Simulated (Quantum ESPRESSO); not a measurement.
# Grüneisen parameters and expansion of LiCl (Fm-3m), part 3 of 8

Which modes of LiCl drive its thermal expansion?

Experimental results on record:
- volume expansion coefficient 131.4 1e-6/K and heat capacity C_P per formula unit 48.1 J/mol/K near room temperature (given in “High-Throughput Prediction of Finite-Temperature Properties using the Quasi-Harmonic Approximation”, 2016, arXiv:1603.06924)
- volume expansion coefficient 131.1 1e-6/K near room temperature (given in “Descriptors for thermal expansion in solids”, 2017, arXiv:1701.03966)

Quantum ESPRESSO 7.5; DFT LDA, scalar-relativistic, plane waves, GBRV ultrasoft pseudopotentials.

So far. Step 2 (A first coarse run): The start is under -3.4 GPa at this level and looks like an insulator or semiconductor on this mesh. Step 3 (Relaxation): After the last step pw.x solved the final cell once more on a basis chosen for it, which moves the energy without moving the atoms.

The database entry behind the starting cell differs from later determinations by our own check (0.1 to 0.3 % short, probably kX units), so it need not match the best structure at ambient conditions.

**4. Ground state at this cell**

A tight ground state at this cell gives the energy of this member; its pressure is the stress at this cutoff, which can carry an offset from the finite basis.

File scf.in:

```
&CONTROL
  calculation = 'scf'
  prefix      = 'x'
  outdir      = './tmp'
  pseudo_dir  = './pseudo'
  tprnfor     = .true.
  tstress     = .true.
/
&SYSTEM
  ibrav       = 0
  nat         = 2
  ntyp        = 2
  ecutwfc     = 34.0
  ecutrho     = 204.0
  occupations = 'fixed'
  nbnd        = 7
/
&ELECTRONS
  conv_thr         = 1.0d-12
  mixing_beta      = 0.7
  electron_maxstep = 100
/
ATOMIC_SPECIES
 Li      6.9400  Li.upf
 Cl     35.4500  Cl.upf
CELL_PARAMETERS angstrom
     0.000000000    2.481260398    2.481260398
     2.481260398    0.000000000    2.481260398
     2.481260398    2.481260398    0.000000000
ATOMIC_POSITIONS crystal
 Li     0.000000000   0.000000000   0.000000000
 Cl     0.500000000   0.500000000   0.500000000
K_POINTS automatic
 8 8 8 0 0 0
```

Run with:

```
$ OMP_NUM_THREADS=1 mpirun -n 4 pw.x -nk 4 -in scf.in > scf.out
```

Log:

```text
[banner, memory and clock lines left out]
Program PWSCF v.7.5

     Message from routine setup:
     using ibrav=0 with symmetry is DISCOURAGED, use correct ibrav instead

     G-vector sticks info

     bravais-lattice index     =            0
     lattice parameter (alat)  =       6.6311  a.u.
     unit-cell volume          =     206.1786 (a.u.)^3
     number of atoms/cell      =            2
     number of atomic types    =            2
     number of electrons       =        10.00
     number of Kohn-Sham states=            7
     kinetic-energy cutoff     =      34.0000  Ry
     charge density cutoff     =     204.0000  Ry
     scf convergence threshold =      1.0E-12
     mixing beta               =       0.7000
     number of iterations used =            8  plain     mixing
     Exchange-correlation=  SLA  PZ   NOGX NOGC
                           (   1   1   0   0   0   0   0)

     celldm(1)=   6.631110  celldm(2)=   0.000000  celldm(3)=   0.000000
     celldm(4)=   0.000000  celldm(5)=   0.000000  celldm(6)=   0.000000

     crystal axes: (cart. coord. in units of alat)
               a(1) = (   0.000000   0.707107   0.707107 )
               a(2) = (   0.707107   0.000000   0.707107 )
               a(3) = (   0.707107   0.707107   0.000000 )

     reciprocal axes: (cart. coord. in units 2 pi/alat)
               b(1) = ( -0.707107  0.707107  0.707107 )
               b(2) = (  0.707107 -0.707107  0.707107 )
               b(3) = (  0.707107  0.707107 -0.707107 )

     PseudoPot. # 1 for Li read from file:
     ./pseudo/Li.upf
     Pseudo is Ultrasoft, Zval =  3.0
     Using radial grid of  751 points,  5 beta functions with:
                l(1) =   0
                l(2) =   0
                l(3) =   0
                l(4) =   1
                l(5) =   1
     Q(r) pseudized with 10 coefficients,  rinner =    1.150   1.150   1.150

     PseudoPot. # 2 for Cl read from file:
     ./pseudo/Cl.upf
     Pseudo is Ultrasoft + core correction, Zval =  7.0
     Using radial grid of  909 points,  6 beta functions with:
                l(1) =   0
                l(2) =   0
                l(3) =   1
                l(4) =   1
                l(5) =   2
                l(6) =   2
     Q(r) pseudized with  8 coefficients,  rinner =    1.300   1.300   1.300
                                                       1.300   1.300

     atomic species   valence    mass     pseudopotential
     Li                3.00     6.94000     Li( 1.00)
     Cl                7.00    35.45000     Cl( 1.00)

     48 Sym. Ops., with inversion, found

   Cartesian axes

     site n.     atom                  positions (alat units)
         1        Li     tau(   1) = (   0.0000000   0.0000000   0.0000000  )
         2        Cl     tau(   2) = (   0.7071068   0.7071068   0.7071068  )

     number of k points=    29
                       cart. coord. in units 2pi/alat
        k(    1) = (   0.0000000   0.0000000   0.0000000), wk =   0.0039062
        k(    2) = (   0.0883883   0.0883883  -0.0883883), wk =   0.0312500
        k(    3) = (   0.1767767   0.1767767  -0.1767767), wk =   0.0312500
        k(    4) = (   0.2651650   0.2651650  -0.2651650), wk =   0.0312500
        k(    5) = (  -0.3535534  -0.3535534   0.3535534), wk =   0.0156250
        k(    6) = (   0.1767767   0.0000000   0.0000000), wk =   0.0234375
        k(    7) = (   0.2651650   0.0883883  -0.0883883), wk =   0.0937500
        k(    8) = (   0.3535534   0.1767767  -0.1767767), wk =   0.0937500
        k(    9) = (  -0.2651650  -0.4419417   0.4419417), wk =   0.0937500
        k(   10) = (  -0.1767767  -0.3535534   0.3535534), wk =   0.0937500
        k(   11) = (  -0.0883883  -0.2651650   0.2651650), wk =   0.0937500
        k(   12) = (   0.0000000  -0.1767767   0.1767767), wk =   0.0468750
        k(   13) = (   0.3535534   0.0000000   0.0000000), wk =   0.0234375
        k(   14) = (   0.4419417   0.0883883  -0.0883883), wk =   0.0937500
        k(   15) = (  -0.1767767  -0.5303301   0.5303301), wk =   0.0937500
        k(   16) = (  -0.0883883  -0.4419417   0.4419417), wk =   0.0937500
[...]
k(   22) = (   0.3535534   0.1767767   0.0000000), wk =   0.0937500
        k(   23) = (  -0.2651650  -0.4419417   0.6187184), wk =   0.1875000
        k(   24) = (  -0.1767767  -0.3535534   0.5303301), wk =   0.0937500
        k(   25) = (  -0.1767767  -0.5303301   0.7071068), wk =   0.0937500
        k(   26) = (  -0.0883883  -0.4419417   0.6187184), wk =   0.1875000
        k(   27) = (   0.0000000  -0.3535534   0.5303301), wk =   0.0937500
        k(   28) = (  -0.7071068   0.1767767  -0.0000000), wk =   0.0468750
        k(   29) = (  -0.7071068   0.3535534   0.0000000), wk =   0.0234375

     Dense  grid:    10081 G-vectors     FFT dimensions: (  32,  32,  32)

     Smooth grid:     5577 G-vectors     FFT dimensions: (  25,  25,  25)

     Initial potential from superposition of free atoms

     starting charge       9.5492, renormalised to      10.0000

     negative rho (up, down):  1.479E-02 0.000E+00
     Starting wfcs are    9 randomized atomic wfcs

     per-process dynamical memory:    14.9 Mb

     Self-consistent Calculation

     iteration #  1     ecut=    34.00 Ry     beta= 0.70
     Davidson diagonalization with overlap
     ethr =  1.00E-02,  avg # of iterations =  4.0

     Threshold (ethr) on eigenvalues was too large:
     Diagonalizing with lowered threshold

     Davidson diagonalization with overlap
     ethr =  1.74E-04,  avg # of iterations =  3.7

     negative rho (up, down):  1.384E-02 0.000E+00

     total energy              =     -47.85832483 Ry
     estimated scf accuracy    <       0.01877190 Ry

     iteration #  2     ecut=    34.00 Ry     beta= 0.70
     Davidson diagonalization with overlap
     ethr =  1.88E-04,  avg # of iterations =  1.8

     negative rho (up, down):  1.374E-02 0.000E+00

     total energy              =     -47.85954216 Ry
     estimated scf accuracy    <       0.00082532 Ry

     iteration #  3     ecut=    34.00 Ry     beta= 0.70
     Davidson diagonalization with overlap
     ethr =  8.25E-06,  avg # of iterations =  5.9

     negative rho (up, down):  1.373E-02 0.000E+00

     total energy              =     -47.85979795 Ry
     estimated scf accuracy    <       0.00002225 Ry

     iteration #  4     ecut=    34.00 Ry     beta= 0.70
     Davidson diagonalization with overlap
     ethr =  2.23E-07,  avg # of iterations =  4.1

     negative rho (up, down):  1.374E-02 0.000E+00

     total energy              =     -47.85981556 Ry
     estimated scf accuracy    <       0.00000143 Ry

     iteration #  5     ecut=    34.00 Ry     beta= 0.70
     Davidson diagonalization with overlap
     ethr =  1.43E-08,  avg # of iterations =  4.8

     negative rho (up, down):  1.373E-02 0.000E+00

     total energy              =     -47.85981652 Ry
     estimated scf accuracy    <       0.00000008 Ry

     iteration #  6     ecut=    34.00 Ry     beta= 0.70
     Davidson diagonalization with overlap
     ethr =  7.65E-10,  avg # of iterations =  3.2

     negative rho (up, down):  1.373E-02 0.000E+00

     total energy              =     -47.85981655 Ry
     estimated scf accuracy    <          1.2E-09 Ry

     iteration #  7     ecut=    34.00 Ry     beta= 0.70
     Davidson diagonalization with overlap
     ethr =  1.17E-11,  avg # of iterations =  5.6

     negative rho (up, down):  1.373E-02 0.000E+00

     total energy              =     -47.85981655 Ry
     estimated scf accuracy    <          1.6E-10 Ry

     iteration #  8     ecut=    34.00 Ry     beta= 0.70
     Davidson diagonalization with overlap
     ethr =  1.58E-12,  avg # of iterations =  2.6

     negative rho (up, down):  1.373E-02 0.000E+00

     total energy              =     -47.85981655 Ry
     estimated scf accuracy    <          1.4E-11 Ry

     iteration #  9     ecut=    34.00 Ry     beta= 0.70
     Davidson diagonalization with overlap
     ethr =  1.41E-13,  avg # of iterations =  3.2

     negative rho (up, down):  1.373E-02 0.000E+00

     End of self-consistent calculation

          k = 0.0000 0.0000 0.0000 (   701 PWs)   bands (ev):

   -39.9271 -11.3563   2.3681   2.3681   2.3681   8.9692  14.0095

          k = 0.0884 0.0884-0.0884 (   691 PWs)   bands (ev):

   -39.9263 -11.2621   1.7457   2.3183   2.3183   9.4298  13.2914

          k = 0.1768 0.1768-0.1768 (   691 PWs)   bands (ev):

   -39.9243 -11.0190   0.5064   2.2059   2.2059   9.5998  12.8016

          k = 0.2652 0.2652-0.2652 (   682 PWs)   bands (ev):

   -39.9223 -10.7491  -0.5465   2.1033   2.1033   9.0982  11.8565

          k =-0.3536-0.3536 0.3536 (   700 PWs)   bands (ev):

   -39.9217 -10.6278  -0.9537   2.0633   2.0633   8.8576  11.5280

          k = 0.1768 0.0000 0.0000 (   689 PWs)   bands (ev):

   -39.9260 -11.2294   1.8225   2.1410   2.1410   9.7256  12.9740

          k = 0.2652 0.0884-0.0884 (   685 PWs)   bands (ev):

   -39.9244 -11.0317   0.8522   1.9445   2.0266  10.3240  12.3410

          k = 0.3536 0.1768-0.1768 (   697 PWs)   bands (ev):

   -39.9226 -10.7625  -0.2199   1.8012   1.8420   9.9553  11.6490

          k =-0.2652-0.4419 0.4419 (   691 PWs)   bands (ev):

   -39.9213 -10.5827  -0.8140   1.5599   1.8835   9.5620  11.4668

          k =-0.1768-0.3536 0.3536 (   690 PWs)   bands (ev):

   -39.9216 -10.6252  -0.6694   1.4445   2.0459   9.6042  11.8804

          k =-0.0884-0.2652 0.2652 (   686 PWs)   bands (ev):

   -39.9231 -10.8566   0.1360   1.5327   2.2438  10.0109  12.3088

          k = 0.0000-0.1768 0.1768 (   682 PWs)   bands (ev):

   -39.9250 -11.1163   1.1508   1.8739   2.3613   9.9725  13.3270

          k = 0.3536 0.0000 0.0000 (   681 PWs)   bands (ev):

   -39.9234 -10.8886   0.5946   1.6422   1.6422  11.2240  11.9890

          k = 0.4419 0.0884-0.0884 (   684 PWs)   bands (ev):

   -39.9219 -10.6569  -0.1420   1.3014   1.4662  10.7608  11.4111

          k =-0.1768-0.5303 0.5303 (   697 PWs)   bands (ev):

   -39.9209 -10.4686  -0.5987   0.7884   1.4957  10.3152  11.9328

          k =-0.0884-0.4419 0.4419 (   691 PWs)   bands (ev):

   -39.9207 -10.4536  -0.4981   0.3994   1.7180  10.2234  12.4121

          k = 0.0000-0.3536 0.3536 (   688 PWs)   bands (ev):

[...]
k = 0.5303-0.0000 0.0000 (   692 PWs)   bands (ev):

[...]
k =-0.0884-0.6187 0.6187 (   692 PWs)   bands (ev):

[...]
k = 0.0000-0.5303 0.5303 (   694 PWs)   bands (ev):

[...]
k =-0.7071 0.0000 0.0000 (   692 PWs)   bands (ev):

[...]
k = 0.3536 0.1768 0.0000 (   688 PWs)   bands (ev):

   -39.9229 -10.8153   0.2663   1.2997   1.9581  10.9874  11.8180

          k =-0.2652-0.4419 0.6187 (   690 PWs)   bands (ev):

   -39.9214 -10.5784  -0.3746   0.8817   1.7695  10.6728  11.5393

          k =-0.1768-0.3536 0.5303 (   682 PWs)   bands (ev):

   -39.9207 -10.4730  -0.6618   0.7687   1.6636  10.4388  11.5052

          k =-0.1768-0.5303 0.7071 (   691 PWs)   bands (ev):

   -39.9208 -10.4639  -0.5223   0.8003   1.3231  10.9015  11.2227

          k =-0.0884-0.4419 0.6187 (   694 PWs)   bands (ev):

   -39.9202 -10.3547  -0.5320   0.2492   1.2799  10.8619  12.2454

          k = 0.0000-0.3536 0.5303 (   692 PWs)   bands (ev):

   -39.9205 -10.4052  -0.2374   0.0071   1.4856  10.9565  12.2262

          k =-0.7071 0.1768-0.0000 (   698 PWs)   bands (ev):

   -39.9200 -10.2991  -0.8725   0.6103   1.0644  10.6637  10.9666

          k =-0.7071 0.3536 0.0000 (   700 PWs)   bands (ev):

   -39.9201 -10.3064  -0.2119  -0.2119   1.1007  12.0073  12.3769

     highest occupied, lowest unoccupied level (ev):     2.3681    8.8576

!    total energy              =     -47.85981655 Ry
     estimated scf accuracy    <          8.9E-13 Ry

     The total energy is the sum of the following terms:
     one-electron contribution =      -8.94830697 Ry
     hartree contribution      =       7.05084856 Ry
     xc contribution           =     -12.72528662 Ry
     ewald contribution        =     -33.23707152 Ry

     convergence has been achieved in   9 iterations

     negative rho (up, down):  1.373E-02 0.000E+00

     Forces acting on atoms (cartesian axes, Ry/au):

     atom    1 type  1   force =    -0.00000000   -0.00000000   -0.00000000
     atom    2 type  2   force =     0.00000000    0.00000000    0.00000000

     Total force =     0.000000     Total SCF correction =     0.000000

     Computing stress (Cartesian axis) and pressure

     negative rho (up, down):  1.373E-02 0.000E+00
          total   stress  (Ry/bohr**3)                   (kbar)     P=       -1.31
  -0.00000891   0.00000000   0.00000000           -1.31        0.00        0.00
   0.00000000  -0.00000891   0.00000000            0.00       -1.31        0.00
   0.00000000   0.00000000  -0.00000891            0.00        0.00       -1.31

     XML data file, charge density, pseudopotentials, collected wavefunctions
```

Wall time 2.2 s (4 MPI ranks of Intel Xeon Platinum 8488C (Sapphire Rapids), shared host).

On a basis chosen for the relaxed cell the pressure is -0.13 GPa, small enough for phonons.

(Continued in part 4 of 8.)

[Logs are printed without paths, hosts, clocks, repeated set-up lines and the standing remarks that a program may print on its own settings, such as how far it seeks lower states.]

[Hosts, paths, dates, database ids (printed as entryN), source tags and the programs' standing remarks are cut or masked in the printed files.]

[A step with changed settings may run another functional than the one named; its input shows which.]

[Of the runs on displaced cells, only some may be shown.]
